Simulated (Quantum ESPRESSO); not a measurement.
## How cutoff, mesh and threshold together moves the magnetism of Mn2Sb

Two starts of Mn2Sb are run at each rung of cutoff, mesh and threshold together.

Main program and level: Quantum ESPRESSO 7.5; PBEsol; plane waves with GBRV 1.5 PBEsol potentials, no spin-orbit coupling (settings of the first rung).

Most raw output is cut from this account.

## Step 1: The starting structure

It takes space group P4/nmm (No. 129, tetragonal). Conventional cell: a = 4.078 Å, b = 4.078 Å, c = 6.557 Å, α = 90.00°, β = 90.00°, γ = 90.00°. Nearest to Mn lie 4 Sb at 2.74 Å and 8 Mn at 2.79 to 2.88 Å. Nearest to Mn lie 4 Mn at 2.79 Å and 5 Sb at 2.83 to 2.88 Å. Nearest to Sb lie 9 Mn at 2.74 to 2.88 Å. Farther neighbours are not listed.

Structure file:

```cif
data_structure
_symmetry_space_group_name_H-M 'P 1'
_symmetry_Int_Tables_number 1
_cell_length_a 4.0780
_cell_length_b 4.0780
_cell_length_c 6.5570
_cell_angle_alpha 90.000
_cell_angle_beta 90.000
_cell_angle_gamma 90.000
_cell_volume 109.04
loop_
_atom_site_label
_atom_site_type_symbol
_atom_site_fract_x
_atom_site_fract_y
_atom_site_fract_z
_atom_site_occupancy
Mn1 Mn 0.00000 0.00000 0.00000 1
Mn2 Mn 0.50000 0.50000 0.00000 1
Mn3 Mn 0.50000 0.00000 0.28970 1
Mn4 Mn 0.00000 0.50000 0.71030 1
Sb5 Sb 0.50000 0.00000 0.72070 1
Sb6 Sb 0.00000 0.50000 0.27930 1
```

The cell comes from the Crystallography Open Database.

## Step 2: Rung 1, start ferro ++++

pw.in reads:

```
&CONTROL
  calculation = 'scf'
  prefix = 'pwscf'
  outdir = './tmp'
  pseudo_dir = './pseudo'
  disk_io = 'nowf'
/
&SYSTEM
  ibrav = 0
  celldm(1) = 8
  nat = 6
  ntyp = 2
  ecutwfc = 22
  ecutrho = 154
  nbnd = 64
  occupations = 'smearing'
  smearing = 'fd'
  degauss = 0.00734986
  nspin = 2
  starting_magnetization(1) = 0.2333
  starting_magnetization(2) = 0
/
&ELECTRONS
  conv_thr = 6d-06
  electron_maxstep = 150
  mixing_beta = 0.3
/
ATOMIC_SPECIES
Mn     54.9380 mn_pbesol_v1.5.uspp.F.UPF
Sb    121.7600 sb_pbesol_v1.4.uspp.F.UPF
CELL_PARAMETERS alat
   0.9632878920280    0.0000000000000    0.0000000000000
   0.0000000000000    0.9632878920280    0.0000000000000
   0.0000000000000    0.0000000000000    1.5488667748964
ATOMIC_POSITIONS crystal
Mn      0.0000000000    0.0000000000    0.0000000000
Mn      0.5000000000    0.5000000000    0.0000000000
Mn      0.5000000000    0.0000000000    0.2897000000
Mn      0.0000000000    0.5000000000    0.7103000000
Sb      0.5000000000    0.0000000000    0.7207000000
Sb      0.0000000000    0.5000000000    0.2793000000
K_POINTS automatic
4 4 2 0 0 0
```

Command:

```
$ OMP_NUM_THREADS=1 mpirun -n 4 pw.x -nk 4 -in pw.in > pw.out
```

Elapsed: 16 s, on 4 MPI ranks of Arm Neoverse V1, shared host; peak memory 0.34 GiB; 63 s of CPU time.

Spin moment in the atom's sphere by atom:

```csv
atom,spin moment in the atom's sphere (μB)
Mn1,3.08
Mn2,3.08
Mn3,3.68
Mn4,3.68
Sb5,-0.08
Sb6,-0.08
```

This step gave:

- magnetization: 13.78 μB
- final state: ferromagnetic

## Step 3: Rung 1, start antiferro ++--

pw.in reads:

```
&CONTROL
  calculation = 'scf'
  prefix = 'pwscf'
  outdir = './tmp'
  pseudo_dir = './pseudo'
  disk_io = 'nowf'
/
&SYSTEM
  ibrav = 0
  celldm(1) = 8
  nat = 6
  ntyp = 3
  ecutwfc = 22
  ecutrho = 154
  nbnd = 57
  occupations = 'smearing'
  smearing = 'fd'
  degauss = 0.00734986
  nspin = 2
  starting_magnetization(1) = 0.2333
  starting_magnetization(2) = -0.2333
  starting_magnetization(3) = 0
/
&ELECTRONS
  conv_thr = 6d-06
  electron_maxstep = 150
  mixing_beta = 0.3
/
ATOMIC_SPECIES
Mn1    54.9380 mn_pbesol_v1.5.uspp.F.UPF
Mn2    54.9380 mn_pbesol_v1.5.uspp.F.UPF
Sb    121.7600 sb_pbesol_v1.4.uspp.F.UPF
CELL_PARAMETERS alat
   0.9632878920280    0.0000000000000    0.0000000000000
   0.0000000000000    0.9632878920280    0.0000000000000
   0.0000000000000    0.0000000000000    1.5488667748964
ATOMIC_POSITIONS crystal
Mn1     0.0000000000    0.0000000000    0.0000000000
Mn1     0.5000000000    0.5000000000    0.0000000000
Mn2     0.5000000000    0.0000000000    0.2897000000
Mn2     0.0000000000    0.5000000000    0.7103000000
Sb      0.5000000000    0.0000000000    0.7207000000
Sb      0.0000000000    0.5000000000    0.2793000000
K_POINTS automatic
4 4 2 0 0 0
```

Wall time 16 s (4 MPI ranks); peak memory 0.34 GiB.

Spin moment in the atom's sphere by atom:

```csv
atom,spin moment in the atom's sphere (μB)
Mn1,3.04
Mn2,3.04
Mn3,-3.80
Mn4,-3.80
Sb5,-0.03
Sb6,-0.03
```

This step gave:

```yaml
magnetization: -1.771 μB
final_state: ferrimagnetic
```

## Step 4: Rung 2, start ferro ++++

pw.in reads:

```
&CONTROL
  calculation = 'scf'
  prefix = 'pwscf'
  outdir = './tmp'
  pseudo_dir = './pseudo'
  disk_io = 'nowf'
/
&SYSTEM
  ibrav = 0
  celldm(1) = 8
  nat = 6
  ntyp = 2
  ecutwfc = 30
  ecutrho = 210
  nbnd = 64
  occupations = 'smearing'
  smearing = 'fd'
  degauss = 0.00734986
  nspin = 2
  starting_magnetization(1) = 0.2333
  starting_magnetization(2) = 0
/
&ELECTRONS
  conv_thr = 6d-07
  electron_maxstep = 150
  mixing_beta = 0.3
/
ATOMIC_SPECIES
Mn     54.9380 mn_pbesol_v1.5.uspp.F.UPF
Sb    121.7600 sb_pbesol_v1.4.uspp.F.UPF
CELL_PARAMETERS alat
   0.9632878920280    0.0000000000000    0.0000000000000
   0.0000000000000    0.9632878920280    0.0000000000000
   0.0000000000000    0.0000000000000    1.5488667748964
ATOMIC_POSITIONS crystal
Mn      0.0000000000    0.0000000000    0.0000000000
Mn      0.5000000000    0.5000000000    0.0000000000
Mn      0.5000000000    0.0000000000    0.2897000000
Mn      0.0000000000    0.5000000000    0.7103000000
Sb      0.5000000000    0.0000000000    0.7207000000
Sb      0.0000000000    0.5000000000    0.2793000000
K_POINTS automatic
4 4 4 0 0 0
```

Run time: 40 s. Hardware: 4 MPI ranks; peak memory 0.48 GiB; 2.7 min of CPU time.

Numbers from this step:

```
magnetization  : 13.04 μB
final state    : ferromagnetic
largest moment : 3.637 μB
```

## Step 5: Rung 2, start antiferro ++--

pw.in reads:

```
&CONTROL
  calculation = 'scf'
  prefix = 'pwscf'
  outdir = './tmp'
  pseudo_dir = './pseudo'
  disk_io = 'nowf'
/
&SYSTEM
  ibrav = 0
  celldm(1) = 8
  nat = 6
  ntyp = 3
  ecutwfc = 30
  ecutrho = 210
  nbnd = 57
  occupations = 'smearing'
  smearing = 'fd'
  degauss = 0.00734986
  nspin = 2
  starting_magnetization(1) = 0.2333
  starting_magnetization(2) = -0.2333
  starting_magnetization(3) = 0
/
&ELECTRONS
  conv_thr = 6d-07
  electron_maxstep = 150
  mixing_beta = 0.3
/
ATOMIC_SPECIES
Mn1    54.9380 mn_pbesol_v1.5.uspp.F.UPF
Mn2    54.9380 mn_pbesol_v1.5.uspp.F.UPF
Sb    121.7600 sb_pbesol_v1.4.uspp.F.UPF
CELL_PARAMETERS alat
   0.9632878920280    0.0000000000000    0.0000000000000
   0.0000000000000    0.9632878920280    0.0000000000000
   0.0000000000000    0.0000000000000    1.5488667748964
ATOMIC_POSITIONS crystal
Mn1     0.0000000000    0.0000000000    0.0000000000
Mn1     0.5000000000    0.5000000000    0.0000000000
Mn2     0.5000000000    0.0000000000    0.2897000000
Mn2     0.0000000000    0.5000000000    0.7103000000
Sb      0.5000000000    0.0000000000    0.7207000000
Sb      0.0000000000    0.5000000000    0.2793000000
K_POINTS automatic
4 4 4 0 0 0
```

It took 42 s on 4 MPI ranks; peak memory 0.48 GiB.

Numbers from this step:

- magnetization: -2.106 μB
- final state: ferrimagnetic
- largest moment: 3.735 μB

## Step 6: Rung 3, start ferro ++++

pw.in reads:

```
&CONTROL
  calculation = 'scf'
  prefix = 'pwscf'
  outdir = './tmp'
  pseudo_dir = './pseudo'
  disk_io = 'nowf'
/
&SYSTEM
  ibrav = 0
  celldm(1) = 8
  nat = 6
  ntyp = 2
  ecutwfc = 40
  ecutrho = 280
  nbnd = 64
  occupations = 'smearing'
  smearing = 'fd'
  degauss = 0.00734986
  nspin = 2
  starting_magnetization(1) = 0.2333
  starting_magnetization(2) = 0
/
&ELECTRONS
  conv_thr = 1.2d-08
  electron_maxstep = 150
  mixing_beta = 0.3
/
ATOMIC_SPECIES
Mn     54.9380 mn_pbesol_v1.5.uspp.F.UPF
Sb    121.7600 sb_pbesol_v1.4.uspp.F.UPF
CELL_PARAMETERS alat
   0.9632878920280    0.0000000000000    0.0000000000000
   0.0000000000000    0.9632878920280    0.0000000000000
   0.0000000000000    0.0000000000000    1.5488667748964
ATOMIC_POSITIONS crystal
Mn      0.0000000000    0.0000000000    0.0000000000
Mn      0.5000000000    0.5000000000    0.0000000000
Mn      0.5000000000    0.0000000000    0.2897000000
Mn      0.0000000000    0.5000000000    0.7103000000
Sb      0.5000000000    0.0000000000    0.7207000000
Sb      0.0000000000    0.5000000000    0.2793000000
K_POINTS automatic
8 8 4 0 0 0
```

Run time: 2.4 min. Hardware: 4 MPI ranks; peak memory 0.81 GiB.

Read from the output:

- magnetization: 12.91 μB
- final state: ferromagnetic
- largest moment: 3.606 μB

## Step 7: Rung 3, start antiferro ++--

pw.in reads:

```
&CONTROL
  calculation = 'scf'
  prefix = 'pwscf'
  outdir = './tmp'
  pseudo_dir = './pseudo'
  disk_io = 'nowf'
/
&SYSTEM
  ibrav = 0
  celldm(1) = 8
  nat = 6
  ntyp = 3
  ecutwfc = 40
  ecutrho = 280
  nbnd = 57
  occupations = 'smearing'
  smearing = 'fd'
  degauss = 0.00734986
  nspin = 2
  starting_magnetization(1) = 0.2333
  starting_magnetization(2) = -0.2333
  starting_magnetization(3) = 0
/
&ELECTRONS
  conv_thr = 1.2d-08
  electron_maxstep = 150
  mixing_beta = 0.3
/
ATOMIC_SPECIES
Mn1    54.9380 mn_pbesol_v1.5.uspp.F.UPF
Mn2    54.9380 mn_pbesol_v1.5.uspp.F.UPF
Sb    121.7600 sb_pbesol_v1.4.uspp.F.UPF
CELL_PARAMETERS alat
   0.9632878920280    0.0000000000000    0.0000000000000
   0.0000000000000    0.9632878920280    0.0000000000000
   0.0000000000000    0.0000000000000    1.5488667748964
ATOMIC_POSITIONS crystal
Mn1     0.0000000000    0.0000000000    0.0000000000
Mn1     0.5000000000    0.5000000000    0.0000000000
Mn2     0.5000000000    0.0000000000    0.2897000000
Mn2     0.0000000000    0.5000000000    0.7103000000
Sb      0.5000000000    0.0000000000    0.7207000000
Sb      0.0000000000    0.5000000000    0.2793000000
K_POINTS automatic
8 8 4 0 0 0
```

It took 2.5 min on 4 MPI ranks; peak memory 0.8 GiB; 9.8 min of CPU time.

Numbers from this step:

```
magnetization  : -2.198 μB
final state    : ferrimagnetic
largest moment : 3.750 μB
```

## Step 8: Rung 4, start ferro ++++

pw.in reads:

```
&CONTROL
  calculation = 'scf'
  prefix = 'pwscf'
  outdir = './tmp'
  pseudo_dir = './pseudo'
  disk_io = 'nowf'
/
&SYSTEM
  ibrav = 0
  celldm(1) = 8
  nat = 6
  ntyp = 2
  ecutwfc = 52
  ecutrho = 364
  nbnd = 64
  occupations = 'smearing'
  smearing = 'fd'
  degauss = 0.00734986
  nspin = 2
  starting_magnetization(1) = 0.2333
  starting_magnetization(2) = 0
/
&ELECTRONS
  conv_thr = 6d-10
  electron_maxstep = 150
  mixing_beta = 0.3
/
ATOMIC_SPECIES
Mn     54.9380 mn_pbesol_v1.5.uspp.F.UPF
Sb    121.7600 sb_pbesol_v1.4.uspp.F.UPF
CELL_PARAMETERS alat
   0.9632878920280    0.0000000000000    0.0000000000000
   0.0000000000000    0.9632878920280    0.0000000000000
   0.0000000000000    0.0000000000000    1.5488667748964
ATOMIC_POSITIONS crystal
Mn      0.0000000000    0.0000000000    0.0000000000
Mn      0.5000000000    0.5000000000    0.0000000000
Mn      0.5000000000    0.0000000000    0.2897000000
Mn      0.0000000000    0.5000000000    0.7103000000
Sb      0.5000000000    0.0000000000    0.7207000000
Sb      0.0000000000    0.5000000000    0.2793000000
K_POINTS automatic
10 10 6 0 0 0
```

It took 7.6 min on 4 MPI ranks; peak memory 1.5 GiB; 31 min of CPU time.

This step gave:

```
magnetization  : 12.93 μB
final state    : ferromagnetic
largest moment : 3.609 μB
```

## Step 9: Rung 4, start antiferro ++--

pw.in reads:

```
&CONTROL
  calculation = 'scf'
  prefix = 'pwscf'
  outdir = './tmp'
  pseudo_dir = './pseudo'
  disk_io = 'nowf'
/
&SYSTEM
  ibrav = 0
  celldm(1) = 8
  nat = 6
  ntyp = 3
  ecutwfc = 52
  ecutrho = 364
  nbnd = 57
  occupations = 'smearing'
  smearing = 'fd'
  degauss = 0.00734986
  nspin = 2
  starting_magnetization(1) = 0.2333
  starting_magnetization(2) = -0.2333
  starting_magnetization(3) = 0
/
&ELECTRONS
  conv_thr = 6d-10
  electron_maxstep = 150
  mixing_beta = 0.3
/
ATOMIC_SPECIES
Mn1    54.9380 mn_pbesol_v1.5.uspp.F.UPF
Mn2    54.9380 mn_pbesol_v1.5.uspp.F.UPF
Sb    121.7600 sb_pbesol_v1.4.uspp.F.UPF
CELL_PARAMETERS alat
   0.9632878920280    0.0000000000000    0.0000000000000
   0.0000000000000    0.9632878920280    0.0000000000000
   0.0000000000000    0.0000000000000    1.5488667748964
ATOMIC_POSITIONS crystal
Mn1     0.0000000000    0.0000000000    0.0000000000
Mn1     0.5000000000    0.5000000000    0.0000000000
Mn2     0.5000000000    0.0000000000    0.2897000000
Mn2     0.0000000000    0.5000000000    0.7103000000
Sb      0.5000000000    0.0000000000    0.7207000000
Sb      0.0000000000    0.5000000000    0.2793000000
K_POINTS automatic
10 10 6 0 0 0
```

The job ended after 6.9 min (4 MPI ranks; peak memory 1.4 GiB).

Numbers from this step:

```yaml
magnetization: -2.194 μB
final_state: ferrimagnetic
largest_moment: 3.751 μB
```

## Step 10: The rungs together

Ferrimagnetic means that a moment over 0.15 μB on a transition or rare-earth metal, induced ones included, opposes the net moment. Ladder, by row:

```csv
rung,cutoff (eV),mesh,state from the first start,state from the second start,second less first (meV a seeded atom),"moment, first (μB)","moment, second (μB)",CPU time (s)
1,299,4x4x2,ferromagnetic,ferrimagnetic,-62.6,3.68,3.798,128.2
2,408,4x4x4,ferromagnetic,ferrimagnetic,-109.9,3.637,3.735,326
3,544,8x8x4,ferromagnetic,ferrimagnetic,-98.67,3.606,3.75,1162
4,707,10x10x6,ferromagnetic,ferrimagnetic,-99.19,3.609,3.751,3482
```

## Step 11: Results

| Item | Value |
| --- | --- |
| range of the largest moment, first start | 3.61 to 3.68 μB; second start 3.73 to 3.80 μB |
| range of CPU time | 2.1 min to 58 min |
| range of the energy difference | -110 to -62.6 meV a seeded atom |
| first rung that agrees with the last (margins below) | 3 |

What this shows: From rung 3 on the states are those of the last rung, the moments stay within 0.05 μB of it and the difference within 5.0 meV; rung 3 took 33 % of its CPU time. Energies are free energies at an electronic temperature of 1160 K, which lowers moments and differences where the moments are itinerant.

[Logs and program files are shortened in this print: banners, set-up blocks, solver, clock and traceback lines can be left out without a mark of their own.]

[Logs are printed without paths, hosts, clocks, repeated set-up lines and the standing remarks that a program may print on its own settings, such as how far it seeks lower states.]

[Hosts, paths, dates, database ids (printed as entryN), source tags and the programs' standing remarks are cut or masked in the printed files.]

[Where a cell is said to come from a database of computed structures, the database is the Materials Project.]
